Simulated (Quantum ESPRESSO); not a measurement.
# LiHF2: deformation potentials from strained cells

Wanted: volume and shear deformation potentials of LiHF2, with elastic constants from the same runs. The cell was relaxed beforehand at this level; its volume lies 4.0 % under that of the starting entry.

Main program and level: Quantum ESPRESSO 7.5; DFT LDA, scalar-relativistic, plane waves, GBRV ultrasoft pseudopotentials.

This is a report of a sequence of runs, with most program output left out.

## (1) The starting structure

The structure is trigonal, space group R-3m (No. 166). Conventional cell: a = 2.883 Å, b = 2.883 Å, c = 13.018 Å, α = 90.00°, β = 90.00°, γ = 120.00°. Li has 6 F at 1.96 Å nearest. Nearest to H lie 2 F at 1.14 Å. Nearest to F lie 1 H at 1.14 Å and 3 Li at 1.96 Å. Farther neighbours and most contacts between anions are not listed.

## (2) Ground state

The self-consistent density of the unstrained cell, on which its band runs build.

Contents of scf.in:

```
&CONTROL
  calculation = 'scf'
  prefix      = 'x'
  outdir      = './tmp'
  pseudo_dir  = './pseudo'
  tprnfor     = .true.
  tstress     = .true.
/
&SYSTEM
  ibrav       = 0
  nat         = 4
  ntyp        = 3
  ecutwfc     = 45.0
  ecutrho     = 270.0
  occupations = 'fixed'
  nbnd        = 11
/
&ELECTRONS
  conv_thr         = 1.0d-12
  mixing_beta      = 0.7
  electron_maxstep = 100
/
ATOMIC_SPECIES
 Li      6.9400  Li.upf
 H       1.0080  H.upf
 F      18.9984  F.upf
CELL_PARAMETERS angstrom
     1.441544658    0.832276197    4.339390720
    -1.441544658    0.832276197    4.339390720
     0.000000000   -1.664552393    4.339390720
ATOMIC_POSITIONS crystal
 Li     0.000000000   0.000000000   0.000000000
 H      0.500000000   0.500000000   0.500000000
 F      0.412503958   0.412503958   0.412503958
 F      0.587496042   0.587496042   0.587496042
K_POINTS automatic
 9 9 9 0 0 0
```

Started as:

```
$ OMP_NUM_THREADS=1 mpirun -n 4 pw.x -nk 4 -in scf.in > scf.out
```

Wall time 6.4 s (4 MPI ranks of Intel Xeon 6975P-C (Granite Rapids), shared host); peak memory 0.09 GiB; 25 s of CPU time.

This step gave:

```yaml
free_energy: -1536.6603 eV
energy_per_atom: -384.1651 eV
volume_per_atom: 7.809 Å³
pressure: -0.01167 GPa
gap_on_the_ground_state_mesh: 8.202 eV
```

At this level the gap is 8.20 eV on the k-mesh of the self-consistent run, which can miss the band edges.

## (3) Effective masses

The curvature is taken from levels at small steps around each extremum, in 13 directions and at two step lengths.

Contents of bands.in:

```
&CONTROL
  verbosity = 'high'
  calculation = 'bands'
  prefix      = 'x'
  outdir      = './tmp'
  pseudo_dir  = './pseudo'
/
&SYSTEM
  nbnd = 19
  ibrav       = 0
  nat         = 4
  ntyp        = 3
  ecutwfc     = 45.0
  ecutrho     = 270.0
  occupations = 'fixed'
/
&ELECTRONS
  diago_full_acc = .true.
  diago_thr_init = 1.0d-9
  conv_thr         = 1.0d-12
  mixing_beta      = 0.7
  electron_maxstep = 100
/
ATOMIC_SPECIES
 Li      6.9400  Li.upf
 H       1.0080  H.upf
 F      18.9984  F.upf
CELL_PARAMETERS angstrom
     1.441544658    0.832276197    4.339390720
    -1.441544658    0.832276197    4.339390720
     0.000000000   -1.664552393    4.339390720
ATOMIC_POSITIONS crystal
 Li     0.000000000   0.000000000   0.000000000
 H      0.500000000   0.500000000   0.500000000
 F      0.412503958   0.412503958   0.412503958
 F      0.587496042   0.587496042   0.587496042
K_POINTS crystal
 159
   0.000000000  0.000000000  0.000000000 1
   0.001835432 -0.001835432  0.000000000 1
   0.001059687  0.001059687 -0.002119374 1
   0.005525084  0.005525084  0.005525084 1
   0.002047158 -0.000548534 -0.001498624 1
   0.000548534 -0.002047158  0.001498624 1
   0.005204670  0.002608978  0.003906824 1
  -0.002608978 -0.005204670 -0.003906824 1
      [... 151 more points cut here ...]
```

Started as:

```
$ OMP_NUM_THREADS=1 mpirun -n 4 pw.x -nk 4 -in bands.in > bands.out
```

Wall time 9.1 s (4 MPI ranks); peak memory 0.09 GiB; 36 s of CPU time.

This step gave:

| Property | Result |
| --- | --- |
| gap | 8.198 eV |
| least direct gap at the extrema | 8.419 eV |

Principal masses from central differences at 0.008 and 0.03 1/Å; none where several bands meet, where no mass tensor could be fitted or where the gap at the point is too small for a parabola; 0.04 and 0.08 1/Å away from Γ, extrapolated to zero step, since the plane-wave count jumps with k. Band extrema:

```tsv
band	point	k1	k2	k3	valleys in the zone	degeneracy	E - E_VBM (eV)	direct gap there (eV)	m1 (m_e)	m2 (m_e)	m3 (m_e)	DOS mass of one valley (m_e)	conductivity mass (m_e)	non-parabolicity (1/eV)
conduction	Γ	0	0	0	1	1	8.198	8.419	0.749	0.749	0.795	0.764	0.764	-
valence	(0.38,0.44,0.44)	0.3784	0.4434	0.4434	6	1	0	9.168	1.86	3.73	32.8	6.1	3.58	-
valence	T	-0.5	-0.5	0.5	1	2	-0.0013	9.071	-	-	-	-	-	-
```

The refined gap is 8.198 eV, 4 meV under the value on the ground-state mesh, which misses an extremum.

## (4) Ground state of the strained cell: uniform, +1 %

Uniform scaling of the cell gives the volume potentials and the stiffness against it.

The cell differs from the one that the last finished run ended in (a 4.648 → 4.694 Å, b 4.648 → 4.694 Å, c 4.648 → 4.694 Å).

Contents of relax.in:

```
&CONTROL
  calculation   = 'relax'
  prefix        = 'x'
  outdir        = './tmp'
  pseudo_dir    = './pseudo'
  tprnfor       = .true.
  tstress       = .true.
  forc_conv_thr = 1.5d-04
  etot_conv_thr = 1.0d-06
  nstep         = 40
/
&SYSTEM
  ibrav       = 0
  nat         = 4
  ntyp        = 3
  ecutwfc     = 45.0
  ecutrho     = 270.0
  occupations = 'fixed'
  nbnd        = 11
/
&ELECTRONS
  conv_thr         = 1.0d-10
  mixing_beta      = 0.7
  electron_maxstep = 100
/
&IONS
/
ATOMIC_SPECIES
 Li      6.9400  Li.upf
 H       1.0080  H.upf
 F      18.9984  F.upf
CELL_PARAMETERS angstrom
     1.455960105    0.840598959    4.382784627
    -1.455960105    0.840598959    4.382784627
     0.000000000   -1.681197917    4.382784627
ATOMIC_POSITIONS crystal
 Li     0.000000000   0.000000000   0.000000000
 H      0.500000000   0.500000000   0.500000000
 F      0.412503958   0.412503958   0.412503958
 F      0.587496042   0.587496042   0.587496042
K_POINTS automatic
 6 6 6 0 0 0
```

Started as:

```
$ OMP_NUM_THREADS=1 mpirun -n 4 pw.x -nk 4 -in relax.in > relax.out
```

Elapsed: 6.2 s, on 4 MPI ranks; peak memory 0.19 GiB.

Step by step:

```tsv
step	energy less that of the first step (eV)	largest force (eV/Å)
1	0.0000	0.1998
2	-0.0011	0.0725
3	-0.0013	0.0010
4	-0.0013	0.0004
```

The relaxation ends 0.3 meV an atom lower, with a largest force of 3.6e-4 eV/Å.

## (5) Strained cell: uniform, +1 %

The levels at the band extrema in this cell.

Contents of bands.in:

```
&CONTROL
  verbosity = 'high'
  calculation   = 'bands'
  prefix        = 'x'
  outdir        = './tmp'
  pseudo_dir    = './pseudo'
/
&SYSTEM
  nbnd = 16
  ibrav       = 0
  nat         = 4
  ntyp        = 3
  ecutwfc     = 45.0
  ecutrho     = 270.0
  occupations = 'fixed'
/
&ELECTRONS
  diago_full_acc = .true.
  diago_thr_init = 1.0d-9
  conv_thr         = 1.0d-10
  mixing_beta      = 0.7
  electron_maxstep = 100
/
ATOMIC_SPECIES
 Li      6.9400  Li.upf
 H       1.0080  H.upf
 F      18.9984  F.upf
CELL_PARAMETERS angstrom
     1.455960105    0.840598959    4.382784627
    -1.455960105    0.840598959    4.382784627
     0.000000000   -1.681197917    4.382784627
ATOMIC_POSITIONS crystal
 Li     0.000000000   0.000000000   0.000000000
 H      0.500000000   0.500000000   0.500000000
 F      0.412993308   0.412993308   0.412993308
 F      0.587006692   0.587006692   0.587006692
K_POINTS crystal
 4
   0.000000000  0.000000000  0.000000000 1
  -0.378365678 -0.443363448 -0.443363448 1
  -0.443363448 -0.378365678 -0.443363448 1
  -0.443363448 -0.443363448 -0.378365678 1
```

Started as:

```
$ OMP_NUM_THREADS=1 mpirun -n 4 pw.x -nk 4 -in bands.in > bands.out
```

It took 1.7 s on 4 MPI ranks; peak memory 0.19 GiB; 6.2 s of CPU time.

From the highest filled level of the list; bands 1 to 9 are filled. Levels at the listed points:

```tsv
k1	k2	k3	band 7 (eV)	band 8 (eV)	band 9 (eV)	band 10 (eV)	band 11 (eV)	band 12 (eV)
0	0	0	-0.3291	-0.2045	-0.2045	8.055	12.8	16.81
-0.3784	-0.4434	-0.4434	-0.6142	-0.0853	0	9.059	12.39	15.78
-0.4434	-0.3784	-0.4434	-0.6142	-0.0853	0	9.059	12.39	15.78
-0.4434	-0.4434	-0.3784	-0.6142	-0.0853	0	9.059	12.39	15.78
```

## (6) Ground state of the strained cell: uniform, -1 %

The opposite sign, so that central differences cancel the even orders.

The cell differs from the one that the last finished run ended in (a 4.694 → 4.601 Å, b 4.694 → 4.601 Å, c 4.694 → 4.601 Å).

relax.in: that of step 4 with these lines changed.

```diff
@@ -32,5 +32,5 @@
 CELL_PARAMETERS angstrom
-     1.455960105    0.840598959    4.382784627
-    -1.455960105    0.840598959    4.382784627
-     0.000000000   -1.681197917    4.382784627
+     1.427129212    0.823953435    4.295996813
+    -1.427129212    0.823953435    4.295996813
+     0.000000000   -1.647906869    4.295996813
 ATOMIC_POSITIONS crystal
```

Started as:

```
$ OMP_NUM_THREADS=1 mpirun -n 4 pw.x -nk 4 -in relax.in > relax.out
```

Run time: 5.8 s. Hardware: 4 MPI ranks; peak memory 0.19 GiB; 22 s of CPU time.

Relaxation path:

```tsv
step	energy less that of the first step (eV)	largest force (eV/Å)
1	0.0000	0.2136
2	-0.0012	0.0584
3	-0.0013	0.0007
4	-0.0013	0.0002
```

The relaxed structure:

```xyz
4
Lattice="1.4271 0.8240 4.2960 -1.4271 0.8240 4.2960 0.0000 -1.6479 4.2960" Properties=species:S:1:pos:R:3 pbc="T T T"
Li    0.0000    0.0000    0.0000
H     0.0000    0.0000    6.4440
F     0.0000    0.0000    5.3103
F     0.0000    0.0000    7.5777
```

The relaxation ends 0.3 meV an atom lower, with a largest force of 1.8e-4 eV/Å.

## (7) Strained cell: uniform, -1 %

bands.in: that of step 5 with these lines changed.

```diff
@@ -28,5 +28,5 @@
 CELL_PARAMETERS angstrom
-     1.455960105    0.840598959    4.382784627
-    -1.455960105    0.840598959    4.382784627
-     0.000000000   -1.681197917    4.382784627
+     1.427129212    0.823953435    4.295996813
+    -1.427129212    0.823953435    4.295996813
+     0.000000000   -1.647906869    4.295996813
 ATOMIC_POSITIONS crystal
@@ -34,4 +34,4 @@
  H      0.500000000   0.500000000   0.500000000
- F      0.412993308   0.412993308   0.412993308
- F      0.587006692   0.587006692   0.587006692
+ F      0.412033222   0.412033222   0.412033222
+ F      0.587966778   0.587966778   0.587966778
 K_POINTS crystal
```

Started as:

```
$ OMP_NUM_THREADS=1 mpirun -n 4 pw.x -nk 4 -in bands.in > bands.out
```

Elapsed: 1.6 s, on 4 MPI ranks; peak memory 0.19 GiB; 5.5 s of CPU time.

From the highest filled level of the list; bands 1 to 9 are filled. Levels at the listed points:

```tsv
k1	k2	k3	band 7 (eV)	band 8 (eV)	band 9 (eV)	band 10 (eV)	band 11 (eV)	band 12 (eV)
0	0	0	-0.298	-0.2377	-0.2377	8.346	13.12	17.57
-0.3784	-0.4434	-0.4434	-0.6586	-0.0931	0	9.281	13.03	16.06
-0.4434	-0.3784	-0.4434	-0.6586	-0.0931	0	9.281	13.03	16.06
-0.4434	-0.4434	-0.3784	-0.6586	-0.0931	0	9.281	13.03	16.06
```

## (8) Ground state of the strained cell: along x, +1 %

A stretch along x gives the potentials and stresses for that axis.

The cell differs from the one that the last finished run ended in (a 4.601 → 4.652 Å, b 4.601 → 4.652 Å, c 4.601 → 4.648 Å, γ 36.1 → 36.5°).

relax.in: that of step 6 with these lines changed.

```diff
@@ -32,5 +32,5 @@
 CELL_PARAMETERS angstrom
-     1.427129212    0.823953435    4.295996813
-    -1.427129212    0.823953435    4.295996813
-     0.000000000   -1.647906869    4.295996813
+     1.455960105    0.832276197    4.339390720
+    -1.455960105    0.832276197    4.339390720
+     0.000000000   -1.664552393    4.339390720
 ATOMIC_POSITIONS crystal
```

Started as:

```
$ OMP_NUM_THREADS=1 mpirun -n 4 pw.x -nk 4 -in relax.in > relax.out
```

Wall time 8.1 s (4 MPI ranks); peak memory 0.19 GiB.

Hardly anything moved in the relaxation; the energy changed by under 0.2 meV an atom.

## (9) Strained cell: along x, +1 %

bands.in: that of step 7 with these lines changed.

```diff
@@ -28,5 +28,5 @@
 CELL_PARAMETERS angstrom
-     1.427129212    0.823953435    4.295996813
-    -1.427129212    0.823953435    4.295996813
-     0.000000000   -1.647906869    4.295996813
+     1.455960105    0.832276197    4.339390720
+    -1.455960105    0.832276197    4.339390720
+     0.000000000   -1.664552393    4.339390720
 ATOMIC_POSITIONS crystal
@@ -34,4 +34,4 @@
  H      0.500000000   0.500000000   0.500000000
- F      0.412033222   0.412033222   0.412033222
- F      0.587966778   0.587966778   0.587966778
+ F      0.412472233   0.412472233   0.412402806
+ F      0.587527767   0.587527767   0.587597194
 K_POINTS crystal
```

Started as:

```
$ OMP_NUM_THREADS=1 mpirun -n 4 pw.x -nk 4 -in bands.in > bands.out
```

Elapsed: 1.6 s, on 4 MPI ranks; peak memory 0.19 GiB.

From the highest filled level of the list; bands 1 to 9 are filled. Levels at the listed points:

```tsv
k1	k2	k3	band 7 (eV)	band 8 (eV)	band 9 (eV)	band 10 (eV)	band 11 (eV)	band 12 (eV)
0	0	0	-0.301	-0.2403	-0.2165	8.149	12.91	17.14
-0.3784	-0.4434	-0.4434	-0.6356	-0.0995	0	9.12	12.63	15.89
-0.4434	-0.3784	-0.4434	-0.6356	-0.0995	0	9.12	12.63	15.89
-0.4434	-0.4434	-0.3784	-0.6589	-0.0831	-0.0167	9.122	12.62	15.89
```

## (10) Ground state of the strained cell: along x, -1 %

The cell differs from the one that the last finished run ended in (γ 36.5 → 35.8°; other edges change by under 0.2 %).

relax.in: that of step 8 with these lines changed.

```diff
@@ -32,4 +32,4 @@
 CELL_PARAMETERS angstrom
-     1.455960105    0.832276197    4.339390720
-    -1.455960105    0.832276197    4.339390720
+     1.427129212    0.832276197    4.339390720
+    -1.427129212    0.832276197    4.339390720
      0.000000000   -1.664552393    4.339390720
```

Started as:

```
$ OMP_NUM_THREADS=1 mpirun -n 4 pw.x -nk 4 -in relax.in > relax.out
```

Wall time 8.5 s (4 MPI ranks); peak memory 0.19 GiB.

No atom moved by 0.005 Å in the relaxation.

## (11) Strained cell: along x, -1 %

bands.in: that of step 9 with these lines changed.

```diff
@@ -28,4 +28,4 @@
 CELL_PARAMETERS angstrom
-     1.455960105    0.832276197    4.339390720
-    -1.455960105    0.832276197    4.339390720
+     1.427129212    0.832276197    4.339390720
+    -1.427129212    0.832276197    4.339390720
      0.000000000   -1.664552393    4.339390720
@@ -34,4 +34,4 @@
  H      0.500000000   0.500000000   0.500000000
- F      0.412472233   0.412472233   0.412402806
- F      0.587527767   0.587527767   0.587597194
+ F      0.412528585   0.412528585   0.412624502
+ F      0.587471415   0.587471415   0.587375498
 K_POINTS crystal
```

Started as:

```
$ OMP_NUM_THREADS=1 mpirun -n 4 pw.x -nk 4 -in bands.in > bands.out
```

Wall time 1.5 s (4 MPI ranks); peak memory 0.19 GiB.

From the highest filled level of the list; bands 1 to 9 are filled. Levels at the listed points:

```tsv
k1	k2	k3	band 7 (eV)	band 8 (eV)	band 9 (eV)	band 10 (eV)	band 11 (eV)	band 12 (eV)
0	0	0	-0.3423	-0.2438	-0.2177	8.23	13	17.22
-0.3784	-0.4434	-0.4434	-0.6491	-0.0978	-0.0169	9.198	12.77	15.92
-0.4434	-0.3784	-0.4434	-0.6491	-0.0978	-0.0169	9.198	12.77	15.92
-0.4434	-0.4434	-0.3784	-0.6287	-0.1143	0	9.196	12.77	15.92
```

## (12) Ground state of the strained cell: along z, +1 %

A stretch along z gives the potentials and stresses for that axis.

The cell differs from the one that the last finished run ended in (a 4.643 → 4.688 Å, b 4.643 → 4.688 Å, c 4.648 → 4.688 Å, α 36.1 → 35.8°, β 36.1 → 35.8°).

relax.in: that of step 10 with these lines changed.

```diff
@@ -32,5 +32,5 @@
 CELL_PARAMETERS angstrom
-     1.427129212    0.832276197    4.339390720
-    -1.427129212    0.832276197    4.339390720
-     0.000000000   -1.664552393    4.339390720
+     1.441544658    0.832276197    4.382784627
+    -1.441544658    0.832276197    4.382784627
+     0.000000000   -1.664552393    4.382784627
 ATOMIC_POSITIONS crystal
```

Started as:

```
$ OMP_NUM_THREADS=1 mpirun -n 4 pw.x -nk 4 -in relax.in > relax.out
```

Wall time 6.4 s (4 MPI ranks); peak memory 0.19 GiB; 25 s of CPU time.

## (13) Strained cell: along z, +1 %

bands.in: that of step 11 with these lines changed.

```diff
@@ -28,5 +28,5 @@
 CELL_PARAMETERS angstrom
-     1.427129212    0.832276197    4.339390720
-    -1.427129212    0.832276197    4.339390720
-     0.000000000   -1.664552393    4.339390720
+     1.441544658    0.832276197    4.382784627
+    -1.441544658    0.832276197    4.382784627
+     0.000000000   -1.664552393    4.382784627
 ATOMIC_POSITIONS crystal
@@ -34,4 +34,4 @@
  H      0.500000000   0.500000000   0.500000000
- F      0.412528585   0.412528585   0.412624502
- F      0.587471415   0.587471415   0.587375498
+ F      0.413091582   0.413091582   0.413091582
+ F      0.586908418   0.586908418   0.586908418
 K_POINTS crystal
```

Started as:

```
$ OMP_NUM_THREADS=1 mpirun -n 4 pw.x -nk 4 -in bands.in > bands.out
```

The job ended after 1.8 s (4 MPI ranks; peak memory 0.19 GiB; 6.3 s of CPU time).

From the highest filled level of the list; bands 1 to 9 are filled. Levels at the listed points:

```tsv
k1	k2	k3	band 7 (eV)	band 8 (eV)	band 9 (eV)	band 10 (eV)	band 11 (eV)	band 12 (eV)
0	0	0	-0.3653	-0.2013	-0.2013	8.139	12.89	16.9
-0.3784	-0.4434	-0.4434	-0.6082	-0.0884	0	9.139	12.53	15.82
-0.4434	-0.3784	-0.4434	-0.6082	-0.0884	0	9.139	12.53	15.82
-0.4434	-0.4434	-0.3784	-0.6082	-0.0884	0	9.139	12.53	15.82
```

(Continued in part 2 of 2.)

[Launcher and loader lines and one remark on files are left out of these logs.]

[Logs are printed without paths, hosts, clocks, repeated set-up lines and the standing remarks that a program may print on its own settings, such as how far it seeks lower states.]

[Hosts, paths, dates, database ids (printed as entryN), source tags and the programs' standing remarks are cut or masked in the printed files.]
